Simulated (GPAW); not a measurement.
# Bands by layer and vacuum level of monolayer T-CdI2

Wanted: the bands by layer, the work function or ionisation potential, and valence spectra of monolayer T-CdI2. Spin–orbit coupling is left out of the bands unless a step names it.

Calculated with GPAW 26.7.0; DFT, PBEsol, PAW datasets of GPAW, plane waves, scalar-relativistic.

**1. The structure**

The structure is trigonal, space group P-3m1 (No. 164). The conventional cell has a = 4.244 Å, b = 4.244 Å, c = 6.859 Å, α = 90.00°, β = 90.00°, γ = 120.00°. Nearest to I lie 3 Cd at 2.99 Å. Cd has 6 I at 2.99 Å nearest. Farther neighbours and most contacts between anions are not listed.

Coordinates:

```
I Cd
1.0
     4.24400    0.00000    0.00000
    -2.12200    3.67541    0.00000
     0.00000    0.00000    6.85900
I Cd
2 1
Direct
  0.66667 0.33333 0.75080
  0.33333 0.66667 0.24920
  0.00000 0.00000 0.00000
```

**2. The crystal that the slab is cut from**

The crystal itself, as given and without relaxation, is the reference for what the surface changes.

Input file run.py:

```python
import json
import numpy as np
from ase import Atoms
from ase.parallel import paropen
from gpaw import GPAW, PW, FermiDirac, Mixer, MixerDif, setup_paths

setup_paths.insert(0, '.')
atoms = Atoms(['I', 'I', 'Cd'],
              cell=[[4.244, 0.0, 0.0], [-2.122, 3.675412, 0.0], [0.0, 0.0, 6.859]],
              scaled_positions=[[0.666667, 0.333333, 0.7508], [0.333333, 0.666667, 0.2492], [0.0, 0.0, 0.0]],
              pbc=(True, True, True))
params = dict(mode=PW(420),
              xc='PBEsol',
              kpts={'size': (6, 6, 4), 'gamma': True},
              occupations=FermiDirac(0.02),
              nbands=-4,
              maxiter=200,
              txt='gs.txt')
atoms.calc = calc = GPAW(**params)
atoms.get_potential_energy()
ef = calc.get_fermi_level()
nk, ns = len(calc.get_ibz_k_points()), calc.get_number_of_spins()
out = dict(free=atoms.get_potential_energy(force_consistent=True), ef=ef, nel=calc.get_number_of_electrons(), cell=atoms.cell[:], frac=atoms.get_scaled_positions(wrap=False),
           eig=[[calc.get_eigenvalues(k, s) for k in range(nk)] for s in range(ns)], forces=atoms.get_forces(apply_constraint=False))
with paropen('out.json', 'w') as f:
    json.dump(out, f, default=lambda a: a.tolist())
```

Run with:

```sh
$ gpaw-setup -f PBEsol I > setup.log
$ gpaw-setup -f PBEsol Cd > setup.log
$ OMP_NUM_THREADS=1 mpirun -n 4 gpaw python run.py > run.log
```

Numbers of over 12 decimals in the logs are rounded to 6 here.

The log of the run:

```text
__  _  _
 | _ |_)|_||  |
 |__||  | ||/\| - 26.7.0

units:  Angstrom and eV
cores:  4
OpenMP: True

Versions:

Paths:

Git-hashes:

OMP_NUM_THREADS: 1

Environment variables:
  GPAW_CPUPY:          False
  GPAW_DEBUG:          False
  GPAW_MPI_BACKEND:    cgpaw
  GPAW_MPI_OPTIONS:    None
  GPAW_NO_C_EXTENSION: False
  GPAW_NO_GPU_MPI:     False
  GPAW_TRACE:          False
  GPAW_USE_GPUS:       False

Input parameters:
  mode=PW(ecut=420.0),
  kpts=MonkhorstPack(size=(6, 6, 4), gamma=True),
  maxiter=200,
  nbands=-4,
  occupations=Occupations(name='fermi-dirac', width=0.02, fixmagmom=False),
  xc=XC(name='PBEsol')

Diagonalizing LCAO Hamiltonian
Converting LCAO to pw mode

             I

         I

       Cd

Atoms  # Å, Bohr magnetons
|   | symbol |         x |        y |        z |    initial magnetic moments |
|---|--------|-----------|----------|----------|-----------------------------|
| 0 |      I |  2.122002 | 1.225136 | 5.149737 | ( 0.0000,  0.0000,  0.0000) |
| 1 |      I | -0.000002 | 2.450276 | 1.709263 | ( 0.0000,  0.0000,  0.0000) |
| 2 |     Cd |  0.000000 | 0.000000 | 0.000000 | ( 0.0000,  0.0000,  0.0000) |

Unit cell  # Å
| periodic |         x |        y |        z |  lengths |     angles |
|----------|-----------|----------|----------|----------|------------|
|      yes |  4.244000 | 0.000000 | 0.000000 | 4.244000 |  90.000000 |
|      yes | -2.122000 | 3.675412 | 0.000000 | 4.244000 |  90.000000 |
|      yes |  0.000000 | 0.000000 | 6.859000 | 6.859000 | 119.999999 |

Number of symmetries: 2
Symmetry operations  # r_c * U_cc + t_c -> r_c
|   | kind |            matrix            |
|---|------|------------------------------|
| 0 |  E   |  1, 0, 0,  0, 1, 0,  0, 0, 1 |
| 1 |  i   | -1, 0, 0,  0,-1, 0,  0, 0,-1 |

BZ-sampling:
  Number of BZ points: 144
  Number of IBZ points: 76

  Monkhorst-Pack size: [6, 6, 4]
  Monkhorst-Pack shift: [0.083333, 0.083333, 0.125]

K-points  # in reciprocal-cell coordinates
|     |                                coordinates |     weight |
|-----|--------------------------------------------|------------|
|   0 | (  0.00000000,   0.00000000,   0.00000000) | 0.00694444 |
|   1 | (  0.00000000,   0.00000000,   0.25000000) | 0.01388889 |
|   2 | (  0.00000000,   0.00000000,   0.50000000) | 0.00694444 |
|   3 | (  0.00000000,   0.16666667,  -0.25000000) | 0.01388889 |
|   4 | (  0.00000000,   0.16666667,   0.00000000) | 0.01388889 |
|   5 | (  0.00000000,   0.16666667,   0.25000000) | 0.01388889 |
|   6 | (  0.00000000,   0.16666667,   0.50000000) | 0.01388889 |
|   7 | (  0.00000000,   0.33333333,  -0.25000000) | 0.01388889 |
|   8 | (  0.00000000,   0.33333333,   0.00000000) | 0.01388889 |
|   9 | (  0.00000000,   0.33333333,   0.25000000) | 0.01388889 |
| ... |                                            |            |
|  75 | (  0.50000000,   0.50000000,   0.50000000) | 0.00694444 |

Plane wave coefficients: 2121
Cutoff: 420.0 eV

Spin-components: 1 (collinear spins)
Bands:           17
Projectors:      16
Spin-degeneracy: 2
Datatype:        complex128

  Storage: CPU
  Wave functions: 43_018_432 bytes (10_754_608 per core)
  Projectors: 58_201_408 bytes (14_550_352 per core)

Parallelization:
  kpt:    4
  domain: 1
  band:   1

Density:
  Valence electrons: 26.0
  Components: 1
  Grid points: [21 21 35]
  Charge: 0.0  # |e|

Potential:
  Grid points: [21 21 35]

species:
  I:
    name:    Iodine
    Z:       53.0
    valence: 7
    core:    46
    charge:  0.0  # [|e|]
    compensation charges:
      type: gauss
      rc: 0.37  # [Å]
      lmax: 2
    cutoffs:
      filter: 2.06  # [Å]
      core: 2.90  # [Å]
    projectors
    | kind |    occ | energy [eV] | rcut [Å] |
    |------|--------|-------------|----------|
    |   5s |  2.000 |     -17.423 |    1.164 |
    |   5p |  5.000 |      -7.100 |    1.164 |
    |    s |        |       9.788 |    1.164 |
    |    p |        |      20.112 |    1.164 |
    |    d |        |       0.000 |    1.164 |

    Using partial waves for I as LCAO basis

  Cd:
    name:    Cadmium
    Z:       48.0
    valence: 12
    core:    36
    charge:  0.0  # [|e|]
    compensation charges:
      type: gauss
      rc: 0.38  # [Å]
      lmax: 2
    cutoffs:
      filter: 2.12  # [Å]
      core: 2.62  # [Å]
    projectors
    | kind |    occ | energy [eV] | rcut [Å] |
    |------|--------|-------------|----------|
    |   5s |  2.000 |      -5.696 |    1.191 |
    |   5p |  0.000 |      -1.145 |    1.228 |
    |   4d | 10.000 |     -11.735 |    1.164 |
    |    s |        |      21.516 |    1.191 |
    |    p |        |      26.066 |    1.228 |
    |    d |        |      15.476 |    1.164 |

    Using partial waves for Cd as LCAO basis

Reference energy: -539022.310916  # eV

eigensolver:
  PPCG
  Converge bands: occupied
  niter=2

density mixing:
  MSR1-Mixer
  Pratt-step length: 0.05
  Maximum mixing coefficient: 0.75
  Old densities: 10
  SVD Regularization: 0.005
  Good broyden scale: 1.0
  Trust region scale: 1.0
  Backstep threshold: 4.0
  History deletion threshold: 6.0
  Fourier metric: weight=20.0, sigma=0.015

occupation numbers:
  Fermi-Dirac:
    width: 0.0200  # eV

poisson solver:
  ecut: 3360.0  # eV

xc functional:
  name: PBEsol with 2 nearest neighbor stencil

Initialization done in: 1.036 s

convergence criteria:
- Maximum [total energy] change in last 3 cyles: 0.0005 eV / valence electron
- Maximum integral of absolute [dens]ity change: 0.0001 electrons / valence electron
- Maximum integral of absolute [eigenst]ate change: 4e-08 eV^2 / valence electron
maximum number of iterations: 200

SCF iterations
|iter     |     time |      energy | eigst |  dens |
|---------|----------|-------------|-------|-------|
|iter:   1|       0s |   -6.776719 | -0.86 |       |
|iter:   2|       1s |   -6.701640 | -2.62 | -1.35 |
|iter:   3|       1s |   -6.464925 | -1.53 | -1.39 |
|iter:   4|       2s |   -6.459722 | -3.55 | -1.89 |
|iter:   5|       3s |   -6.459372c| -3.97 | -2.48 |
|iter:   6|       3s |   -6.459383c| -5.70 | -3.08 |
|iter:   7|       4s |   -6.459385c| -6.81 | -3.72 |
|iter:   8|       5s |   -6.459385c| -7.79c| -4.17c|

Converged in 8 steps
SCF loop duration: 5.843 s (0.730 s/step)
Energy contributions relative to reference atoms: (reference = -539022.310916)

Energy contributions:
  Kinetic:          19.346000
  Coulomb:         -17.387975
  Zero:              0.111823
  External:          0.000000
  Xc:               -8.529234
  Entropy:           0.000000
  Spinorbit:         0.000000
  ----------------------------
  Free energy:      -6.459385
  Extrapolated:     -6.459385

dipole moment: (-6.963371, -12.060913, -22.507899)  # |e|*Ang

Fermi level: 4.196
Eigenvalues  # (at kpt = [0.000, 0.000, 0.000])
| band index |      eig [eV] | occ [0-2] |
|------------|---------------|-----------|
|          0 |        -9.369 |     2.000 |
|        ... |               |           |
|          5 |        -4.506 |     2.000 |
|          6 |        -4.506 |     2.000 |
|          7 |        -1.005 |     2.000 |
|          8 |         2.458 |     2.000 |
|          9 |         2.458 |     2.000 |
|         10 |         2.630 |     2.000 |
|         11 |         2.630 |     2.000 |
|         12 |         2.640 |     2.000 |
|         13 |         5.161 |     0.000 |
|         14 |         7.106 |     0.000 |
|         15 |         9.063 |     0.000 |
|         16 |         9.063 |     0.000 |

Gap: 2.326 eV
Transition (v -> c):
  (s=0, k=2, n=12, [0.00, 0.00, 0.50]) -> (s=0, k=64, n=13, [0.50, 0.00, 0.50])
Direct/indirect transitions are different
Direct gap: 2.521 eV
Transition at: (s=0, k=0, n=12, [0.00, 0.00, 0.00])

Forces  # eV/Ang
|        x |        y |        z |
|----------|----------|----------|
| -0.00000 |  0.00000 |  0.09735 |  # I    0
|  0.00000 | -0.00000 | -0.09735 |  # I    1
|  0.00000 |  0.00000 |  0.00000 |  # Cd   2

Force computation time: 0.057  # s
```

Run time: 8.6 s. Hardware: 4 MPI ranks of Intel Xeon Platinum 8488C (Sapphire Rapids), shared host; 33 s of CPU time.

This step gave:

```
free energy       : -6.459 eV
Fermi energy      : 4.196 eV
gap on the k-mesh : 2.326 eV
```

At this level the gap is 2.33 eV on the k-mesh of the self-consistent run, which can miss the band edges.

(Part 1 of 4 ends here.)

[Logs are printed without paths, hosts, clocks, repeated set-up lines and the standing remarks that a program may print on its own settings, such as how far it seeks lower states.]

[Hosts, paths, dates, database ids (printed as entryN), source tags and the programs' standing remarks are cut or masked in the printed files.]

[Maps of the electrostatic potential energy from the unnamed code leave out the sawtooth potential of an applied field or a dipole correction, so their vacuum need not be flat; work functions include it.]
